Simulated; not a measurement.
## AgI: second-harmonic generation and kin

How strongly does AgI double the frequency of light? The cell comes from an older database entry, whose edges can differ from later determinations, mostly by under a per cent.

Calculated with an electronic-structure code; DFT, PBE, plane-wave PAW, default files, scalar-relativistic, independent-particle optical response without local fields.

The database entry behind the starting cell differs from later determinations by our own check (about 0.3 % short), so it need not match the best structure at ambient conditions.

**1. The starting structure**

The structure is cubic, space group F-43m (No. 216). The conventional cell has a = 6.473 Å, b = 6.473 Å, c = 6.473 Å, α = 90.00°, β = 90.00°, γ = 90.00°. Nearest to I lie 4 Ag at 2.80 Å. Nearest to Ag lie 4 I at 2.80 Å. Farther neighbours and most contacts between anions are not listed.

Structure file:

```cif
data_structure
_symmetry_space_group_name_H-M 'F-43m'
_symmetry_Int_Tables_number 216
_cell_length_a 6.4730
_cell_length_b 6.4730
_cell_length_c 6.4730
_cell_angle_alpha 90.000
_cell_angle_beta 90.000
_cell_angle_gamma 90.000
_cell_volume 271.22
loop_
_atom_site_label
_atom_site_type_symbol
_atom_site_symmetry_multiplicity
_atom_site_Wyckoff_symbol
_atom_site_fract_x
_atom_site_fract_y
_atom_site_fract_z
_atom_site_occupancy
I1 I 4 c 0.25000 0.25000 0.25000 1
Ag1 Ag 4 a 0.00000 0.00000 0.00000 1
```

**2. Ground state and bands**

First the ground state: is it a metal or has it a gap?

This step: DFT, PBE, plane-wave PAW, default files, scalar-relativistic, ground state.

Contents of input.yaml:

```yaml
crystal:
  lattice:
    - [0.0, 3.2365, 3.2365]
    - [3.2365, 0.0, 3.2365]
    - [3.2365, 3.2365, 0.0]
  atoms:
    - { symbol: I, position: [0.75, 0.75, 0.75] }
    - { symbol: Ag, position: [0.0, 0.0, 0.0] }
kpoints:
  mp_grid: { grid: [6, 6, 6] }
  band_path:
    path:
      - [[0.0, 0.0, 0.0], [0.5, 0.0, 0.5], [0.5, 0.25, 0.75], [0.375, 0.375, 0.75], [0.0, 0.0, 0.0], [0.5, 0.5, 0.5], [0.625, 0.25, 0.625], [0.5, 0.25, 0.75], [0.5, 0.5, 0.5], [0.375, 0.375, 0.75]]
      - [[0.625, 0.25, 0.625], [0.5, 0.0, 0.5]]
    npoints: 6
scf:
  occupations: { method: fermi_dirac, width: 0.05 }
  n_extra_bands: 6
hamiltonian:
  xc: pbe
  pseudopotentials: { kind: paw }
output:
  forces: true
  stress: true
  populations: true
  write_bands: true
  write_density: true
  write_potential: true
  elf: true
  volumetric_format: npy
```

Command:

```console
dft run input.yaml --threads 4 --pin off --max-ram 8192MiB --backend cpu --events-out ev --progress --plain --runs-dir out
```

Numbers of over 12 decimals in the logs are rounded to 6 here.

Log:

```text
[...]
Crystal: 2 atoms, lattice volume = 67.804 Å³
Basis set: ecut = 420 eV, 1363 PW (Γ), exchange–correlation on 64×64×64 points (8 copies of the dense FFT grid, shifted against one another)
Bands: 24, of which v1, the nominal top of the filled ones, is band 18 counted from 1 (17 counted from 0)
[...]
Space group: F-43m (ITA 216), of the structure as read, at distance tolerance 4.1e-5 Å
k-points: 16 of 216 (time reversal used)
[...]
preconditioner: auto → none  [insulator: Δε(μ)=1.337 eV  Ē_g=11.066 eV  σ=0.050 eV  W_gap=1.00  n_scr=14 (ndim 8)  ℏωp=19.1 eV  f_vac=0.216  D(μ)=0.00/eV (n_scr^D=0)  ε∞_Penn≈4.0]
[...]
SCF 1 converged in 6 iterations: F = -15103.973895 eV  dr2 = 8.87e-9
[...]
SCF converged after 6 iterations
Free energy (F): -15103.973895 eV
[...]
Fermi energy:    7.657890 eV
[...]
```

The job ended after 3.3 s (4 threads of Intel Xeon Platinum 8259CL at 2.50GHz (Skylake/Cascade Lake), shared host; peak memory 0.43 GiB).

This step gave:

| Item | Value |
| --- | --- |
| free energy | -15103.9739 eV |
| Fermi energy | 7.658 eV |
| gap by band count | 1.339 eV |
| electrons | 36 |
| symmetry operations | 24 |
| pressure | 2.242 GPa |
| volume | 67.80 Å³ |
| gap on the path | 1.339 eV |
| least direct gap on the path | 1.339 eV |

There is a gap, 1.34 eV on the path. The cell is left with a pressure of 2.2 GPa, as it stands unrelaxed at this level.

**3. Spectrum**

The spectrum is a sum over vertical transitions between filled and empty bands at the fixed density, so many empty bands are needed.

This step: DFT, PBE, plane-wave PAW, default files, scalar-relativistic, independent-particle optical response without local fields.

input.yaml, the sections that differ from step 2:

```yaml
kpoints:
  mp_grid: { grid: [6, 6, 6] }
scf:
  occupations: { method: fixed }
output:
  optics:
    e_range: [0, 22]
    de: 0.05
    sigma: 0.1
    nscf_kmesh: { grid: [10, 10, 10] }
    bands: { spectra_wanted_up_to: 22 }
# crystal, hamiltonian: as in step 2
```

Log:

```text
[...]
Crystal: 2 atoms, lattice volume = 67.804 Å³
Basis set: ecut = 420 eV, 1363 PW (Γ)
Bands: 22, of which v1, the nominal top of the filled ones, is band 18 counted from 1 (17 counted from 0)
Symmetry: 24 space group operations
[...]
k-points: 16 of 216 (time reversal used)
[...]
SCF iter   1: F=—  HF=-15103.973778 eV  |F-HF|=—  |Δ(HF+E_count)|=         —  Δρ=9.19e-4  dr2=1.05e-3  ethr=1.77e-3  ⟨swp⟩=5.3  Hψ=1444  notcnv=0  defer=27
[...]
SCF iter   8: F=-15103.973897 eV  HF=-15103.973897 eV  |F-HF|=0.00e0  |Δ(HF+E_count)|=  8.31e-10  Δρ=8.47e-8  dr2=4.99e-12  ethr=1.00e-12  ⟨swp⟩=7.1  Hψ=1452  notcnv=0
SCF 1 converged in 8 iterations: F = -15103.973897 eV  dr2 = 4.99e-12
[...]
NSCF: frozen V_eff on 47 k-points
[...]
output.optics: what the bands over the 54 summed would add to eps1, eps2 and the energy-loss function is held between a lower and an upper bound (7 Lanczos steps). eps1, eps2 and their loss function (loss_summed_bands) are given on every row as the summed bands alone make them. Along an axis, on a row where the two bounds hold the loss function to about 1 % of the greater of itself and 0.5 % of |1/eps|, its cell (loss_completed) is given, with the completed eps1 and eps2 that it is formed of (a cell that is left empty reads nan in the table and null in the record). The two bounds hold it so along every axis on all 441 rows up to 22.000 eV. [rest of the remark cut]
SCF converged after 8 iterations
Free energy (F): -15103.973897 eV
[...]
Internal energy: -15103.973897 eV  (E = F + TS)
E sigma→0 (E₀):  -15103.973897 eV
Fermi energy:    6.957864 eV
[...]
--- Band table (eV; the first three rows and the last of 16) ---
  k-point 0: bands = [... 14 lower, 3.8451, 6.9579, 6.9579, 6.9579, 8.2968, 12.7087, 12.7087, 12.7087]
  k-point 1: bands = [... 14 lower, 3.8400, 5.9151, 6.7676, 6.7676, 9.1877, 12.4596, 12.9903, 12.9903]
  k-point 2: bands = [... 14 lower, 3.8531, 4.6164, 6.4034, 6.4034, 9.7030, 13.2328, 13.2328, 13.2657]
  k-point 15: bands = [... 14 lower, 4.1035, 4.1039, 4.8780, 5.2685, 11.4444, 11.5125, 14.2752, 14.4346]
```

It took 28 s on 4 threads; peak memory 0.93 GiB; 1.7 min of CPU time.

Numbers from this step:

- electronic dielectric constant ε∞, mean over x, y and z (by symmetry where fewer were run): 5.758
- absorption onset, first axis (α over 10⁴ cm⁻¹, or the direct gap if that lies higher): 1.385 eV
- main peak of Im epsilon, first axis: 5.427 eV
- photocurrent from vertical transitions in a film 500 nm thick on a perfect mirror (two passes), AM1.5G, no front reflection, all carriers collected: 32.60 mA/cm²
- least direct gap on the mesh: 1.339 eV
- bands summed: 54
- spectra valid up to: 32.28 eV
- program's estimate of the k-sum error in Im epsilon: 0.07 %
- electrons in the f-sum: 23.26

The Im ε, any direction has structure finer than the step of the table below, so its rows give means over 0.5 eV, whole bins alone (the curve runs from 0 to 22 eV). Peaks (eV: height): 5.45: 10.5, 6.55: 10.4.

Im ε, any direction against photon energy; means over each step:

```csv
photon energy (eV),"Im ε, any direction"
0.5,0
1.0,0.00255
1.5,0.609
2.0,1.13
2.5,1.40
3.0,1.94
3.5,3.67
4.0,3.50
4.5,3.07
5.0,3.90
5.5,8.65
6.0,5.69
6.5,8.28
7.0,7.99
7.5,5.74
8.0,5.02
8.5,2.76
9.0,2.17
9.5,2.66
10.0,1.98
10.5,1.98
11.0,1.32
11.5,1.09
12.0,1.02
12.5,0.845
13.0,0.908
13.5,0.853
14.0,0.956
14.5,1.04
15.0,1.30
15.5,0.874
16.0,0.878
16.5,0.813
17.0,0.669
17.5,0.621
18.0,0.589
18.5,0.550
19.0,0.578
19.5,0.557
20.0,0.525
20.5,0.472
21.0,0.409
21.5,0.323
```

**4. Second-order susceptibility**

The static χ(2) follows from first-order wave functions by the 2n+1 theorem, local fields included.

This step: DFT, PBE, plane-wave PAW, default files, scalar-relativistic, static second-order response by perturbation theory.

input.yaml, the sections that differ from step 3:

```yaml
dielectric:
  raman: true
# crystal, kpoints, scf, hamiltonian: as in step 3
# output: removed
```

Log:

```text
[...]
Crystal: 2 atoms, lattice volume = 67.804 Å³
Basis set: ecut = 420 eV, 1363 PW (Γ), exchange–correlation on 64×64×64 points (8 copies of the dense FFT grid, shifted against one another)
Bands: 22, of which v1, the nominal top of the filled ones, is band 18 counted from 1 (17 counted from 0)
[...]
k-points: 46 of 216 (irreducible under 4 space group operations, time reversal used)
[...]
SCF 1 converged in 8 iterations: F = -15103.973895 eV  dr2 = 4.74e-12
[...]
DFPT response loops at Γ: preconditioner auto → none (the input reference at scf.mixing.eps_inf says where Resta's filter doesn't serve); β = 0.50; Broyden in place of MSR1
[...]
Bands: 19, of which v1, the nominal top of the filled ones, is band 18 counted from 1 (17 counted from 0)
k-points: 60
[...]
SCF 1 converged in 6 iterations: F = -15103.971243 eV  dr2 = 1.74e-11
[...]
SCF converged after 8 iterations
Free energy (F): -15103.973895 eV
[...]
Fermi energy:    6.957863 eV
[...]
ε∞ (high-frequency dielectric tensor):
[...]
solved inside a basis spanned on kpoints, on 8×8×8 k-points transformed towards the longest dipole: ε∞ is read to err by 1.5e-2, Z* by 2.0e-2 e (field_mesh: kpoints solves on kpoints); Z* is corrected for what the basis lacks
[...]
```

Run time: 2.2 min. Hardware: 4 threads; peak memory 1.1 GiB; 7.8 min of CPU time.

Numbers from this step:

* largest chi(2) component at low energy: 14.19 pm/V

Static second-order susceptibility; symmetry ties some of these components together. Chi2, by row:

```csv
component,χ(2) (pm/V),d (pm/V)
xyz,-14.19,-7.1
```

**5. Results**

```json
{"gap on the path": "1.34 eV", "least direct gap on the path": "1.34 eV", "electronic dielectric constant ε∞, mean over x, y and z (by symmetry where fewer were run) (independent particles)": "5.76", "absorption onset, first axis (α over 10⁴ cm⁻¹, or the direct gap if that lies higher)": "1.38 eV", "main peak of Im epsilon, first axis": "5.43 eV", "photocurrent from vertical transitions in a film 500 nm thick on a perfect mirror (two passes), AM1.5G, no front reflection, all carriers collected": "32.6 mA/cm²", "largest chi(2) component at low energy (second-order susceptibility)": "14.2 pm/V"}
```

What this shows: The largest component at low energy is 14.2 pm/V. In the base spectrum excitons and phonon-assisted transitions are missing, and so are local fields; PBE gaps are as a rule too small, which pulls the onset down and ε∞ up. In the base run ε includes the program's bounded estimate of what the bands above those summed add. Spin-orbit coupling is left out although heavy atoms are present.

[Logs are printed without paths, hosts, clocks, repeated set-up lines and the standing remarks that a program may print on its own settings, such as how far it seeks lower states.]

[Hosts, paths, dates, database ids (printed as entryN), source tags and the programs' standing remarks are cut or masked in the printed files.]
